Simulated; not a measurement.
Records of electronic-structure calculations.

Quasi-harmonic thermodynamics of AlFe (Pm-3m). It takes space group Pm-3m (No. 221, cubic). The conventional cell has a = 2.875 Å, b = 2.875 Å, c = 2.875 Å, α = 90.00°, β = 90.00°, γ = 90.00°. Al has 8 Fe at 2.49 Å nearest. Nearest to Fe lie 8 Al at 2.49 Å. Farther neighbours are not listed. The calculation used DFT PBE, scalar-relativistic, plane waves, PAW, with cutoff 487.2 eV, 16×16×16 k-mesh, Gaussian occupations, smearing width 0.15 eV, collinear spin, highest temperature 900 K, 2×2×2 q-mesh, starting moments 0 0.8 μB in one of its runs. The settings of these figures are PBE, 487.2 eV, k 16×16×16, q 2×2×2, the volume expansion coefficient at 298 K is 37.26 1e-6/K and the C_P at 298 K is 23.27 J/mol-atom/K. The entropy at 298 K is 24.97 J/mol-atom/K, the isothermal bulk modulus at 298 K is 163.4 GPa and the Grüneisen parameter at 298 K is 1.936. The volume at 298 K is 12.03 Å³/atom. The principal linear expansion coefficients at 298 K are 12.42, 12.42, 12.42 1e-6/K. It took 5 runs, 56 min in all on 4 threads of Arm Neoverse V2, shared host (the runs of this entry). Near room temperature AlFe expands by 37.3 × 10⁻⁶/K in volume by PBE, with C_P = 23.3 J/(mol K) per mole of atoms and B_T = 163 GPa. The q-mesh is coarse, and the expansion can converge slowly with it. The run is spin-polarised, with a total moment of 0.70 μB a cell (absolute 0.80). The program's warnings: thermal expansion settings. C_P at room temperature is 93 % of the classical 3R an atom. In this metal the study includes the electrons' free energy, which adds a term that grows with temperature, so the heat capacities need not level off at 3R.

```xyz
2
Lattice="2.8749 0.0000 0.0000 0.0000 2.8749 0.0000 0.0000 0.0000 2.8749" Properties=species:S:1:pos:R:3 pbc="T T T"
Al    0.0000    0.0000    0.0000
Fe    1.4375    1.4375    1.4375
```

[Logs are printed without paths, hosts, clocks, repeated set-up lines and the standing remarks that a program may print on its own settings, such as how far it seeks lower states.]

[Hosts, paths, dates, database ids (printed as entryN), source tags and the programs' standing remarks are cut or masked in the printed files.]

[A step with changed settings may run another functional than the one named; its input shows which.]
